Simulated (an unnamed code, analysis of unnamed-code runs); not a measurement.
# Charge state −1 of O_i (8-fold void) in Al2O3 (R-3c), part 2 of 2

One charge state (−1) of a self-interstitial in Al2O3 (R-3c), run in a cell of 80 host atoms with 1 O put in.

unnamed code; plane-wave PAW DFT, PBE; relaxation and single points of a defect supercell at fixed charge in a uniform background.

So far: Set-up; Relaxation, PBE.

### 2. Relaxation, PBE (continued)

Level of this step: plane-wave PAW DFT, PBE; relaxation of all atoms of a defect supercell at fixed charge in a uniform background; PAW set soft_1 (unnamed code).

The steps of the relaxation (22 of 23):

| step | energy less that of the first step (eV) | largest force component (eV/Å) |
| --- | --- | --- |
| 1 | 0.0000 | 5.8113 |
| 2 | -4.4918 | 2.4779 |
| 3 | -5.8713 | 1.2504 |
| 4 | -5.9086 | 1.5946 |
| 5 | -6.0054 | 0.9062 |
| 6 | -6.0507 | 0.1188 |
| 7 | -6.0542 | 0.0850 |
| 8 | -6.0625 | 0.3394 |
| 9 | -6.0763 | 0.2407 |
| 10 | -6.0885 | 0.2202 |
| 11 | -6.0429 | 0.4147 |
| 13 | -6.1102 | 0.2799 |
| 14 | -6.1736 | 0.4734 |
| 15 | -6.2748 | 0.8111 |
| 16 | -6.1913 | 2.3235 |
| 17 | -6.4312 | 0.5499 |
| 18 | -6.5455 | 0.3023 |
| 19 | -6.6152 | 0.2876 |
| 20 | -6.6186 | 0.5329 |
| 21 | -6.6582 | 0.0751 |
| 22 | -6.6596 | 0.0117 |
| 23 | -6.6596 | 0.0060 |

Relaxation steps 11, 16 were tried and not accepted.

The atoms that moved most (Å, from the sites as typed, ahead of the random displacement, the mean shift of all atoms taken out):

| atom | dx | dy | dz | length |
| --- | --- | --- | --- | --- |
| O81 | 1.080 | -0.132 | -0.304 | 1.129 |
| O59 | 0.349 | 0.448 | -0.763 | 0.951 |
| O47 | -0.041 | -0.148 | 0.190 | 0.244 |
| O75 | -0.050 | 0.136 | 0.167 | 0.221 |
| O55 | 0.118 | -0.056 | -0.163 | 0.209 |
| O57 | -0.123 | 0.093 | -0.140 | 0.208 |
| Al44 | -0.078 | -0.037 | 0.091 | 0.126 |
| Al12 | 0.044 | -0.012 | 0.085 | 0.097 |

The largest force component ends at 0.0060 eV/Å, within the tolerance of 0.01 eV/Å. The energy fell by 6.66 eV, counted from the randomly displaced start.

Neighbours of O81 at the end:

| atom | distance (Å) |
| --- | --- |
| Al44 | 1.859 |
| Al12 | 1.873 |
| O59 | 1.896 |
| Al51 | 2.004 |
| O47 | 2.176 |
| O75 | 2.342 |
| Al63 | 2.479 |
| O48 | 2.511 |
| O10 | 2.532 |

### 3. Single point on the relaxed structure

This run also reports how far each state near the gap is spread, and the spin density at the nuclei.

qm1_M1.point/input.yaml reads:

```yaml
crystal:
  checkpoint: "../qm1_M1.relax_smeared.run"
  host: checkpoint
total_charge: -1
basis:
  ecutwfc: 420
  xc_grid: 2
hamiltonian:
  xc: pbe
  pseudopotentials: { kind: paw, paw: { folder: soft_1 } }
kpoints:
  mp_grid: { grid: [1, 1, 1] }
magnetization:
  spin_polarized: true
  initial_magnetization: 1
  spin_locking: { lock_magnetization: hard }
scf:
  occupations: { method: fermi_dirac, width: 0.01 }
  max_iter: 60
output:
  forces: true
  eigenvalues: true
  charged_corrections:
    epsilon: [3.29, 3.29, 3.26]
    static_epsilon: [9.66, 9.66, 11.75]
    defect_position: [0.494839, 0.495925, 0.009237]
  eigenstates: { localisation: true }
  populations: true
  efg: {}
checkpoint:
  read: "../qm1_M1.relax_smeared.run"
  write: "../qm1_M1.point.run"
  compress: false
  write_wavefunctions: false
  write_every: 100000
```

Command:

```
> dft run input.yaml --threads 4 --pin off --max-ram 7536MiB --backend cpu --events-out ev --progress --plain --runs-dir out
```

Numbers of over 12 decimals in the logs are rounded to 6 here.

Output:

```text
[...]
Warning: at least one further symmetry operation maps every atom of the structure, as the run holds it, onto an atom to within 3.23e-5 (fractional), and is not used: no operation is sought that the atoms, as the run holds them, miss by more than 2.00e-5, [...]
crystal.checkpoint: the structure is that of <dir>, a `relax` run, at its step 23: its result, under pbe at a charge of -1 e; 81 atoms read, 0 with a starting moment; crystal.structure_sha256 for this input is
[...]
Crystal: 81 atoms, lattice volume = 700.532 Å³
Basis set: ecut = 420 eV, 13721 PW (Γ), exchange–correlation on 144×144×144 points (8 copies of the dense FFT grid, shifted against one another)
Bands: 277, of which v1, the nominal top of the filled ones, is band 196 counted from 1 (195 counted from 0)
Symmetry: 1 space group operations
[...]
k-points: 1
[...]
Starting moments: Σ|m| = 1 μB on 81 of 81 sites; this step starts from the density that it was given
[...]
SCF iter   1: F=—  HF=-45107.409823 eV  |F-HF|=—  |Δ(HF+E_count)|=         —  Δρ=1.17e-6 (↑7.71e-7 ↓1.17e-6)  dr2=1.88e-8  dr2_m=1.33e-9  M=1.000 μB ∫|m|=1.104 μB  β_m=0.30  ethr=1.52e-11  ⟨swp⟩=3.0  Hψ=1312  notcnv=0
[...]
SCF iter   2: F=-45107.409823 eV  HF=-45107.409823 eV  |F-HF|=7.06e-10  |Δ(HF+E_count)|=   2.54e-9  Δρ=5.06e-7 (↑4.45e-7 ↓5.06e-7)  dr2=4.01e-9  dr2_m=4.47e-10  M=1.000 μB ∫|m|=1.104 μB  ethr=4.81e-12  ⟨swp⟩=3.0  Hψ=958  notcnv=0
SCF 1 converged in 2 iterations: F = -45107.409823 eV  dr2 = 4.01e-9
[...]
SCF converged after 2 iterations
Magnetization: 1.0000 μB (196.0000 up, 195.0000 down)
Absolute magnetization: 1.1052 μB (∫|ρ↑−ρ↓|, with the PAW one-centre terms)
[...]
Per-site moments (μB) at R_I (Å): [(-0.000112628, 0.771917), (0.0015917, 0.757326), (-5.481155596042446e-5, 0.769901), [... 78 left out ...]
Free energy (F): -45107.409823 eV
[...]
Internal energy: -45107.409823 eV  (E = F + TS)
E sigma→0 (E₀):  -45107.409823 eV
Fermi energy:    10.161108 (↑ 11.405963, ↓ 9.561806) eV
[...]
--- Forces (eV/Å), atoms counted from 1 ---
  atom   1  Al     0.00066122     0.00168611    -0.00018903
  atom   2  Al    -0.00009650     0.00000290    -0.00074624
  [... 7 atoms left out ...]
  atom  10  O     -0.00097411    -0.00015430    -0.00050934
  [... 1 atom left out ...]
  atom  12  Al     0.00339062    -0.00017446     0.00275909
  [... 15 atoms left out ...]
  atom  28  O     -0.00016773     0.00022903     0.00000226
  [... 7 atoms left out ...]
  atom  36  O     -0.00042081     0.00066465    -0.00039279
  [... 7 atoms left out ...]
  atom  44  Al    -0.00256698     0.00199219    -0.00065271
  [... 2 atoms left out ...]
  atom  47  O     -0.00081740    -0.00216122     0.00270048
  [... 15 atoms left out ...]
  atom  63  Al     0.00146667    -0.00053085    -0.00307179
  [... 11 atoms left out ...]
  atom  75  O      0.00055721     0.00107014     0.00126130
  [... 5 atoms left out ...]
  atom  81  O     -0.00310289    -0.00051899     0.00397475
  max |Σ_I F_I| component: 1.44e-5 eV/Å
--- PAW observables at the nuclei: V_zz in 10²¹ V/m², potentials from the cell's mean, atoms counted from 1 ---
  atom   1  Al V_zz =    -0.344610   η = 0.7272   by run symmetry: allowed
            electrostatic potential = -1230.887337 V   contact ρ = 10123.281721 e/Å³   contact ρ_s (e/Å³): all electrons -0.004045, valence -0.003995
  [... 16 lines on atoms farther from the defect left out ...]
  atom  10  O  V_zz =    -4.113639   η = 0.7221   by run symmetry: allowed
[...]
atom  12  Al V_zz =    +0.406640   η = 0.9931   by run symmetry: allowed
[...]
atom  28  O  V_zz =    -3.856864   η = 0.4458   by run symmetry: allowed
[...]
atom  36  O  V_zz =    -4.332234   η = 0.5244   by run symmetry: allowed
[...]
atom  44  Al V_zz =    -2.288935   η = 0.7841   by run symmetry: allowed
[...]
atom  47  O  V_zz =    -3.314743   η = 0.6533   by run symmetry: allowed
[...]
atom  63  Al V_zz =    +1.467228   η = 0.5465   by run symmetry: allowed
[...]
atom  75  O  V_zz =    -5.919536   η = 0.5064   by run symmetry: allowed
[...]
atom  81  O  V_zz =    +8.304213   η = 0.6510   by run symmetry: allowed
[...]
F Makov-Payne    = n/a  (the rows are of the electrons' constant alone; dft place-levels tells what screens the charge)
[...]
--- Band table (eV) ---
[...]
--- Löwdin populations: 81 sites ---
  site symbol       q [e]    m [muB]
     0     Al      1.7309    -0.0009
     1     Al      1.7244     0.0027
  [... 7 atoms left out ...]
     9      O      6.7951     0.0001
  [... 1 atom left out ...]
    11     Al      1.7337    -0.0109
  [... 15 atoms left out ...]
    27      O      6.7907     0.0008
  [... 7 atoms left out ...]
    35      O      6.7904    -0.0008
  [... 7 atoms left out ...]
    43     Al      1.7394    -0.0064
  [... 2 atoms left out ...]
    46      O      6.7842     0.0463
  [... 15 atoms left out ...]
    62     Al      1.7282     0.0017
  [... 11 atoms left out ...]
    74      O      6.7981     0.0072
  [... 5 atoms left out ...]
    80      O      6.6313     0.4595
  spilling = 0.007654 (of n_electrons = 391.000000)
```

Elapsed: 18 s, on 4 threads of Arm Neoverse V1, shared host; peak memory 1.3 GiB.

States next to the filling edge at the first k-point, on the run's own zero (eigenstates.tsv). The participation number counts the atoms that a state is spread over, of 81; bands count from 0.

| spin | band | energy (eV) | occupation | participation | largest share on | share |
| --- | --- | --- | --- | --- | --- | --- |
| down | 189 | 7.333 | 1.00 | 34.5 | O59 | 0.06 |
| down | 190 | 7.433 | 1.00 | 46.3 | O17 | 0.04 |
| down | 191 | 7.490 | 1.00 | 48.3 | O49 | 0.04 |
| down | 192 | 7.502 | 1.00 | 26.1 | O55 | 0.10 |
| down | 193 | 8.214 | 1.00 | 7.0 | O59 | 0.21 |
| down | 194 | 8.254 | 1.00 | 6.7 | O81 | 0.23 |
| down | 195 | 10.869 | 0.00 | 3.0 | O59 | 0.40 |
| down | 196 | 13.368 | 0.00 | 79.9 | O6 | 0.01 |
| down | 197 | 15.856 | 0.00 | 63.7 | O6 | 0.03 |
| down | 198 | 15.904 | 0.00 | 63.6 | O45 | 0.03 |
| down | 199 | 16.407 | 0.00 | 72.6 | Al54 | 0.03 |
| up | 190 | 7.423 | 1.00 | 45.7 | O17 | 0.04 |
| up | 191 | 7.431 | 1.00 | 47.0 | O49 | 0.04 |
| up | 192 | 7.483 | 1.00 | 47.5 | O79 | 0.04 |
| up | 193 | 8.064 | 1.00 | 7.6 | O57 | 0.19 |
| up | 194 | 8.092 | 1.00 | 7.2 | O81 | 0.20 |
| up | 195 | 9.453 | 1.00 | 3.3 | O59 | 0.39 |
| up | 196 | 13.359 | 0.00 | 79.9 | O6 | 0.02 |
| up | 197 | 15.838 | 0.00 | 63.9 | O6 | 0.03 |
| up | 198 | 15.885 | 0.00 | 63.4 | O45 | 0.02 |
| up | 199 | 16.377 | 0.00 | 70.7 | Al54 | 0.03 |
| up | 200 | 16.519 | 0.00 | 47.1 | Al44 | 0.06 |

Under PBE at the zone centre alone, the highest filled state is spin up, spread over 3 of 81 atoms, and the lowest empty one, 1.42 eV above it, is spin down, spread over 3 of 81 atoms.

Valence electrons by atom (Löwdin), nearest atoms first, with the excess over far atoms of the same element, which can also hold differences between inequivalent host sites (the log counts sites from 0):

| atom | distance from the centre (Å) | electrons | excess |
| --- | --- | --- | --- |
| O81 | 1.13 | 6.631 | -0.163 |
| Al12 | 1.85 | 1.734 | 0.001 |
| Al63 | 1.93 | 1.728 | -0.004 |
| O28 | 2.00 | 6.791 | -0.003 |
| O10 | 2.01 | 6.795 | 0.001 |
| O36 | 2.08 | 6.790 | -0.004 |
| O47 | 2.15 | 6.784 | -0.010 |
| O75 | 2.22 | 6.798 | 0.004 |

The largest moments in the atoms' spheres: O81 0.40, O59 0.40, O47 0.04, O55 0.04, O57 0.01, O75 0.01 μB.

Isotropic hyperfine couplings from the contact spin densities (Fermi contact term with core polarisation, no dipolar part), the largest:

| atom | isotope | distance from the centre (Å) | contact spin density (e/Å³) | A (MHz) |
| --- | --- | --- | --- | --- |
| O59 | 17O | 2.78 | 0.474 | -42.6 |
| O81 | 17O | 1.13 | 0.474 | -42.6 |
| O47 | 17O | 2.15 | 0.314 | -28.2 |
| O55 | 17O | 4.88 | 0.314 | -28.2 |
| Al12 | 27Al | 1.85 | -0.136 | -23.5 |
| Al51 | 27Al | 2.77 | -0.136 | -23.5 |
| Al2 | 27Al | 3.72 | 0.0717 | 12.4 |
| Al71 | 27Al | 4.97 | 0.0716 | 12.4 |
| Al44 | 27Al | 2.72 | -0.0644 | -11.1 |
| Al43 | 27Al | 3.73 | -0.0644 | -11.1 |

From the caveats of place-levels on the PBE run of this state at the zone centre alone, each cut to its opening words:

- charge −1 (1 μB): its only k-point is the zone centre, where a defect's energies can be off by tenths of an eV or more
- charge −1 (1 μB): the far atoms show a dipole or second moment of the defect's charge, for which the correction takes or leaves out 0.151 eV: further moments aren't read, and [...]
- charge −1 (1 μB): its displacements don't fall off away from the defect: farther atoms stand 0.023 Å off the host's places
- charge −1 (1 μB): flagged: stability check not made

### 4. Summary of results

```yaml
charge: −1
total_moment: 1.00 μB, locked in the input
energy_gained_in_the_first_finished_relaxation_of_this_state_as_set_up: 6.66 eV, from the start as set up
largest_displacement_from_the_places_given_at_the_start: 1.13 Å
neighbours_of_o81: Al 1.86, Al 1.87, O 1.90, Al 2.00, O 2.18, O 2.34 Å
correction_by_place_levels_image_charge_and_alignment_pbe: 0.20 eV
highest_filled_state_at_the_first_k_point: spin up, spread over 3 of 81 atoms
lowest_empty_state_at_the_first_k_point: 1.42 eV above it, spin down, spread over 3 of 81 atoms
largest_moment_in_an_atom_s_sphere: 0.40 μB on O81; 1 other comes within a tenth of that
largest_contact_hyperfine_coupling: -43 MHz (17O, O59)
```

In words: At charge −1 the cell relaxes by 6.66 eV from its start (a figure that depends in part on that start) in its first finished relaxation; after the last one (PBE) atoms stand up to 1.13 Å from the places given at the start; at the first k-point the highest filled state is spread over 3 of 81 atoms and the lowest empty one lies 1.42 eV above it. place-levels (PBE) holds charge −1 at 1 μB, and puts (0/−1) at 3.49 eV above the valence top, with a gap of 5.85 eV. The energy fell by 6.660 eV from the randomly displaced start; against the sites as typed, O81 ends farthest off, by 1.13 Å, once the mean shift is taken out. O81 ends 1.13 Å from where it was put, so the defect's name tells the start alone. Against a neutral run at the same places, place-levels reads the difference in charge as narrow (1.19 Å where it is widest against the cell, wide from 1.37 Å); the carrier so read can be that of either run. Limits: sampling at the zone centre alone can move energies of charged and open-shell states by tenths of an eV or more in cells of this size; PBE makes the gap too small and tends to spread out bound carriers.

[Logs are printed without paths, hosts, clocks, repeated set-up lines and the standing remarks that a program may print on its own settings, such as how far it seeks lower states.]

[Hosts, paths, dates, database ids (printed as entryN), source tags and the programs' standing remarks are cut or masked in the printed files.]

[A defect's name tells the site on which it was built; relaxed atoms can leave that site.]

[For some hosts the program warned that the k-mesh of the response run may be too coarse for force constants and the static dielectric constant; such warnings are not shown here.]
